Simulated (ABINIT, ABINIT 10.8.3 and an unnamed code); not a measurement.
# Al2O3 (Corundum): one GW calculation in two programs

Aim: repeat a many-body step on Al2O3 (Corundum) in a second program.

Method: PBE and many-body steps on it, plane waves, in ABINIT 10.8.3 and the unnamed code.

Most raw output is cut from this account.

## 1. Set-up

The structure is trigonal, space group R-3c (No. 167). Conventional cell: a = 4.760 Å, b = 4.760 Å, c = 12.996 Å, α = 90.00°, β = 90.00°, γ = 120.00°. Al has 6 O at 1.85 to 1.97 Å nearest. Nearest to O lie 4 Al at 1.85 to 1.97 Å. Farther neighbours and most contacts between anions are not listed.

The cell and positions come from the Crystallography Open Database and are kept as given unless a step says otherwise.

## 2. Empty states on the mesh, 2×2×2 mesh, 178 bands

This step: ABINIT 10.8.3; DFT, PBE, plane waves, norm-conserving pseudopotentials.

The sums over transitions need many empty states on a uniform mesh; this step solves for them.

File run.abi:

```
acell 3*1.0 Angstrom
rprim 
  2.380249999995 1.374237978213 4.331866666707
  -2.380249999995 1.374237978213 4.331866666707
  -0.000000000000 -2.748475956495 4.331866666685
ntypat 2
znucl 13 8
natom 10
typat 1 1 1 1 2 2 2 2 2 2
xred 
  0.352160000000 0.352160000000 0.352160000000
  0.147840000000 0.147840000000 0.147840000000
  0.647840000000 0.647840000000 0.647840000000
  0.852160000000 0.852160000000 0.852160000000
  0.556680000000 0.943320000000 0.250000000000
  0.250000000000 0.556680000000 0.943320000000
  0.943320000000 0.250000000000 0.556680000000
  0.443320000000 0.056680000000 0.750000000000
  0.750000000000 0.443320000000 0.056680000000
  0.056680000000 0.750000000000 0.443320000000
pp_dirpath "pseudos"
pseudos "Al.upf, O.upf"
ecut 36
ngkpt 2 2 2
nshiftk 1
shiftk 0 0 0
kptopt 1
chksymbreak 0
iscf -2
irdden 1
istwfk *1
nband 178
nbdbuf 16
tolwfr 1e-09
nstep 60
prtvol 0
indata_prefix "in"
outdata_prefix "out"
tmpdata_prefix "tmp"
```

On the command line:

```bash
OMP_NUM_THREADS=1 mpirun -n 4 abinit run.abi > log
```

Numbers from this step:

```
gap                                                           : 6.266 eV
k of the valence top                                          : 0, 0, 0
k of the conduction bottom                                    : 0, 0, 0
least direct gap                                              : 6.266 eV
k points computed                                             : 4
lowest point of the top converged band, above the valence top : 69.1624 eV
```

On this mesh the gap is 6.266 eV.

The density comes from a self-consistent run that is not shown.

## 3. Screening, 2×2×2 mesh, 80 bands, screening to 114.3 eV

The RPA dielectric matrix is built and inverted for each q.

This step: RPA screening on PBE, plane waves, norm-conserving pseudopotentials.

run.abi, as its differences from that of step 2:

```diff
@@ -28,10 +28,11 @@
 chksymbreak 0
-iscf -2
-irdden 1
 istwfk *1
-nband 178
-nbdbuf 16
-tolwfr 1e-09
-nstep 60
-prtvol 0
+occopt 1
+irdwfk 1
+optdriver 3
+nband 80
+ecuteps 4.2
+inclvkb 2
+awtr 1
+symchi 1
 indata_prefix "in"
```

This step gave:

```
ε∞ with local fields, on this mesh, along the program's q direction : 3.098
the same without local fields                                       : 3.286
plasma frequency                                                    : 27.90 eV
plane waves in the screening matrix                                 : 235
```

Local fields lower ε∞ by 6 %. On a Γ-centred mesh this coarse the value itself is usually too large, while a short band sum pulls it down.

## 4. ABINIT, norm-conserving, Godby-Needs plasmon pole

The self-energy is evaluated for the states that the input lists, and the levels follow from it, in one-shot runs by the linearised quasiparticle equation.

This step: G0W0 on PBE, plane waves, norm-conserving pseudopotentials.

run.abi, as its differences from that of step 3:

```diff
@@ -31,8 +31,15 @@
 irdwfk 1
-optdriver 3
+optdriver 4
 nband 80
+gwcalctyp 0
+ecutsigx 36
+symsigma 1
+nkptgw 1
+kptgw 
+  0.0000000000 0.0000000000 0.0000000000
+bdgw 
+  22 26
 ecuteps 4.2
-inclvkb 2
-awtr 1
-symchi 1
+irdscr 1
+ppmodel 1
 indata_prefix "in"
```

Numbers from this step:

* G0W0 gap on the points computed: 8.379 eV
* starting gap on the mesh: 6.266 eV
* k of the valence top: 0, 0, 0
* k of the conduction bottom: 0, 0, 0
* Z at the valence top: 0.825
* Z at the conduction bottom: 0.861
* least direct G0W0 gap on the computed points: 8.379 eV

The gap on the mesh goes from 6.27 eV to 8.38 eV, a correction of +2.11 eV.

## 5. Screening, 2×2×2 mesh, 80 bands, screening to 114.3 eV

This step: RPA screening on PBE, plane waves, norm-conserving pseudopotentials.

run.abi, as its differences from that of step 4:

```diff
@@ -31,15 +31,14 @@
 irdwfk 1
-optdriver 4
+optdriver 3
 nband 80
-gwcalctyp 0
-ecutsigx 36
-symsigma 1
-nkptgw 1
-kptgw 
-  0.0000000000 0.0000000000 0.0000000000
-bdgw 
-  22 26
 ecuteps 4.2
-irdscr 1
-ppmodel 1
+inclvkb 2
+awtr 1
+symchi 1
+gwcalctyp 2
+nfreqre 16
+freqremax 40 eV
+nfreqim 8
+spmeth 1
+nomegasf 120
 indata_prefix "in"
```

This step gave:

| Item | Value |
| --- | --- |
| ε∞ with local fields, on this mesh, along the program's q direction | 3.119 |
| the same without local fields | 3.308 |
| plasma frequency | 27.90 eV |
| plane waves in the screening matrix | 235 |

## 6. ABINIT, norm-conserving, contour deformation

This step: G0W0 on PBE, plane waves, norm-conserving pseudopotentials.

run.abi, as its differences from that of step 5:

```diff
@@ -31,14 +31,14 @@
 irdwfk 1
-optdriver 3
+optdriver 4
 nband 80
+gwcalctyp 2
+ecutsigx 36
+symsigma 1
+nkptgw 1
+kptgw 
+  0.0000000000 0.0000000000 0.0000000000
+bdgw 
+  22 26
 ecuteps 4.2
-inclvkb 2
-awtr 1
-symchi 1
-gwcalctyp 2
-nfreqre 16
-freqremax 40 eV
-nfreqim 8
-spmeth 1
-nomegasf 120
+irdscr 1
 indata_prefix "in"
```

This step gave:

| Item | Value |
| --- | --- |
| G0W0 gap on the points computed | 8.391 eV |
| starting gap on the mesh | 6.266 eV |
| k of the valence top | 0, 0, 0 |
| k of the conduction bottom | 0, 0, 0 |
| Z at the valence top | 0.821 |
| Z at the conduction bottom | 0.86 |
| least direct G0W0 gap on the computed points | 8.391 eV |

Against G0W0 in ABINIT (2×2×2 mesh, 80 bands, screening to 114.3 eV, Godby-Needs plasmon pole), the gap moves by +0.012 eV.

## 7. The unnamed code, norm-conserving, Godby-Needs plasmon pole

This step: unnamed code; G0W0 on PBE, plane waves, norm-conserving pseudopotentials.

G0W0 replaces the xc potential by the self-energy, built once from these orbitals. Only a window of levels is corrected, while the sums run over the empty bands that the input names.

File input.yaml:

```yaml
crystal:
  lattice:
    - [2.38025, 1.3742379782, 4.3318666667]
    - [-2.38025, 1.3742379782, 4.3318666667]
    - [0.0, -2.7484759565, 4.3318666667]
  atoms:
    - { symbol: Al, position: [0.35216, 0.35216, 0.35216] }
    - { symbol: Al, position: [0.14784, 0.14784, 0.14784] }
    - { symbol: Al, position: [0.64784, 0.64784, 0.64784] }
    - { symbol: Al, position: [0.85216, 0.85216, 0.85216] }
    - { symbol: O, position: [0.55668, 0.94332, 0.25] }
    - { symbol: O, position: [0.25, 0.55668, 0.94332] }
    - { symbol: O, position: [0.94332, 0.25, 0.55668] }
    - { symbol: O, position: [0.44332, 0.05668, 0.75] }
    - { symbol: O, position: [0.75, 0.44332, 0.05668] }
    - { symbol: O, position: [0.05668, 0.75, 0.44332] }
kpoints:
  mp_grid: { grid: [2, 2, 2] }
hamiltonian:
  xc: pbe
  pseudopotentials: { kind: nc, accuracy: standard }
scf:
  occupations: { method: fixed }
gw:
  n_empty_bands: 56
  ecut_chi: 114.29
  qp_bands: [v2, c2]
  qp_kpoints: [[0.0, 0.0, 0.0]]
  screening: { model: godby_needs }
  pair_densities: pseudo
  plasmon_pole_fit_frequency: 27.9012
basis:
  ecutwfc: 979.61
```

On the command line:

```bash
dft run input.yaml --threads 4 --pin off --max-ram 7372MiB --backend cpu --events-out ev --progress --plain --runs-dir out
```

Run time: 3 s. Hardware: 4 threads; peak memory 0.73 GiB.

This step gave:

```
G0W0 gap on the points computed : 8.550 eV
starting gap on the mesh        : 6.264 eV
Z at the valence top            : 0.8171
Z at the conduction bottom      : 0.8521
k of the valence top            : 0, 0, 0
k of the conduction bottom      : 0, 0, 0
gap by the linearised equation  : 8.563 eV
```

Against G0W0 in ABINIT (2×2×2 mesh, 80 bands, screening to 114.3 eV, Godby-Needs plasmon pole), the gap moves by +0.171 eV.

## 8. The unnamed code, PAW, contour deformation

This step: G0W0 on PBE, plane waves, PAW.

input.yaml, as its differences from that of step 7:

```diff
@@ -20,3 +20,2 @@
   xc: pbe
-  pseudopotentials: { kind: nc, accuracy: standard }
 scf:
@@ -28,6 +27,2 @@
   qp_kpoints: [[0.0, 0.0, 0.0]]
-  screening: { model: godby_needs }
-  pair_densities: pseudo
-  plasmon_pole_fit_frequency: 27.9012
-basis:
-  ecutwfc: 979.61
+  screening: { model: contour_deformation }
```

Elapsed: 1.4 s, on 4 threads; peak memory 0.49 GiB; 4.5 s of CPU time.

Numbers from this step:

```yaml
g0w0_gap_on_the_points_computed: 8.804 eV
starting_gap_on_the_mesh: 6.214 eV
z_at_the_valence_top: 0.8088
z_at_the_conduction_bottom: 0.8480
k_of_the_valence_top: 0, 0, 0
k_of_the_conduction_bottom: 0, 0, 0
gap_by_the_linearised_equation: 8.827 eV
```

Against G0W0 in ABINIT (2×2×2 mesh, 80 bands, screening to 114.3 eV, contour deformation), the gap moves by +0.413 eV.

## 9. The unnamed code, norm-conserving, contour deformation

This step: G0W0 on PBE, plane waves, norm-conserving pseudopotentials.

input.yaml, as its differences from that of step 8:

```diff
@@ -20,2 +20,3 @@
   xc: pbe
+  pseudopotentials: { kind: nc, accuracy: standard }
 scf:
@@ -28 +29,4 @@
   screening: { model: contour_deformation }
+  pair_densities: pseudo
+basis:
+  ecutwfc: 979.61
```

The job ended after 2.8 s (4 threads; peak memory 0.74 GiB; 10 s of CPU time).

This step gave:

* G0W0 gap on the points computed: 8.547 eV
* starting gap on the mesh: 6.264 eV
* k of the valence top: 0, 0, 0
* k of the conduction bottom: 0, 0, 0
* gap by the linearised equation: 8.564 eV

Against G0W0 in ABINIT (2×2×2 mesh, 80 bands, screening to 114.3 eV, contour deformation), the gap moves by +0.156 eV.

## 10. The runs together

Times are wall times on the hardware named with each run, good to a factor of about two.

```tsv
run	mesh	bands	screening cutoff (eV)	DFT gap (eV)	gap on the mesh (eV)	direct (eV)	ε∞ used	time
ABINIT, norm-conserving, Godby-Needs plasmon pole	2×2×2	80	114.3	6.266	8.379	8.379	3.10	-
ABINIT, norm-conserving, contour deformation	2×2×2	80	114.3	6.266	8.391	8.391	3.12	-
unnamed code, norm-conserving, Godby-Needs plasmon pole	2×2×2	80	114.29	6.264	8.550	-	3.15	3 s
unnamed code, PAW, contour deformation	2×2×2	80	114.29	6.214	8.804	-	3.19	1.4 s
unnamed code, norm-conserving, contour deformation	2×2×2	80	114.29	6.264	8.547	-	3.15	2.8 s
```

## 11. Results

| Item | Value |
| --- | --- |
| ABINIT, norm-conserving, Godby-Needs plasmon pole | 8.379 eV |
| ABINIT, norm-conserving, contour deformation | 8.391 eV |
| unnamed code, norm-conserving, Godby-Needs plasmon pole | 8.550 eV |
| unnamed code, PAW, contour deformation | 8.804 eV |
| unnamed code, norm-conserving, contour deformation | 8.547 eV |
| known limits | not at the basis limit; coarse k mesh |

**Reading.** The unnamed code, norm-conserving, Godby-Needs plasmon pole lies +0.171 eV from ABINIT, norm-conserving, Godby-Needs plasmon pole; the starts differ by −0.003 eV and the shifts by +0.174 eV. The unnamed code solves the quasiparticle equation for its root while ABINIT linearises it; linearised, the unnamed code gives 8.563 eV, +0.184 eV from ABINIT. The unnamed code, PAW, contour deformation lies +0.413 eV from ABINIT, norm-conserving, contour deformation; the starts differ by −0.052 eV and the shifts by +0.465 eV. The unnamed code solves the quasiparticle equation for its root while ABINIT linearises it; linearised, the unnamed code gives 8.827 eV, +0.436 eV from ABINIT. The unnamed code, norm-conserving, contour deformation lies +0.156 eV from ABINIT, norm-conserving, contour deformation; the starts differ by −0.003 eV and the shifts by +0.159 eV. The unnamed code solves the quasiparticle equation for its root while ABINIT linearises it; linearised, the unnamed code gives 8.564 eV, +0.173 eV from ABINIT. Rows with PAW differ in potentials and in the treatment of core-valence exchange; only pairs with norm-conserving files and the same frequency model test the programs themselves. The unnamed code builds its density on the GW mesh itself and its time holds the whole chain; ABINIT read a density from a denser mesh. Bands and cutoff are finite, so the gap is not at the basis limit. The miss can reach some tenths of an eV and take either sign; the mesh is an error of its own. In the G0W0 runs levels were corrected at 1 k point alone, so a gap called «on the mesh» is the least over those, and an edge elsewhere would be missed. The 2×2×2 mesh is coarse for this cell (its supercell is 10 Å along the shortest edge). The RPA ε∞ on it, from the PBE start, is 3.11 and 3.17; such meshes misread the long-range screening, most where the gap is narrow.

[Paths, hosts, dates, memory and timing lines, banners, echoed tables and standing remarks are left out of the program output.]

[Logs are printed without paths, hosts, clocks, repeated set-up lines and the standing remarks that a program may print on its own settings, such as how far it seeks lower states.]

[Runs of the session that timed out or met a known fault of the program may be left out.]

[Hosts, paths, dates, database ids (printed as entryN), source tags and the programs' standing remarks are cut or masked in the printed files.]

[G0W0 gaps are taken among the corrected bands and points alone; a level outside them can change the order at an edge.]

[Where the unnamed code stands beside ABINIT at settings called matched, ABINIT's density can come from a denser mesh and the files from another edition; pairs whose starting gaps differed by over 0.03 eV were left out, so agreement reads better than it is.]
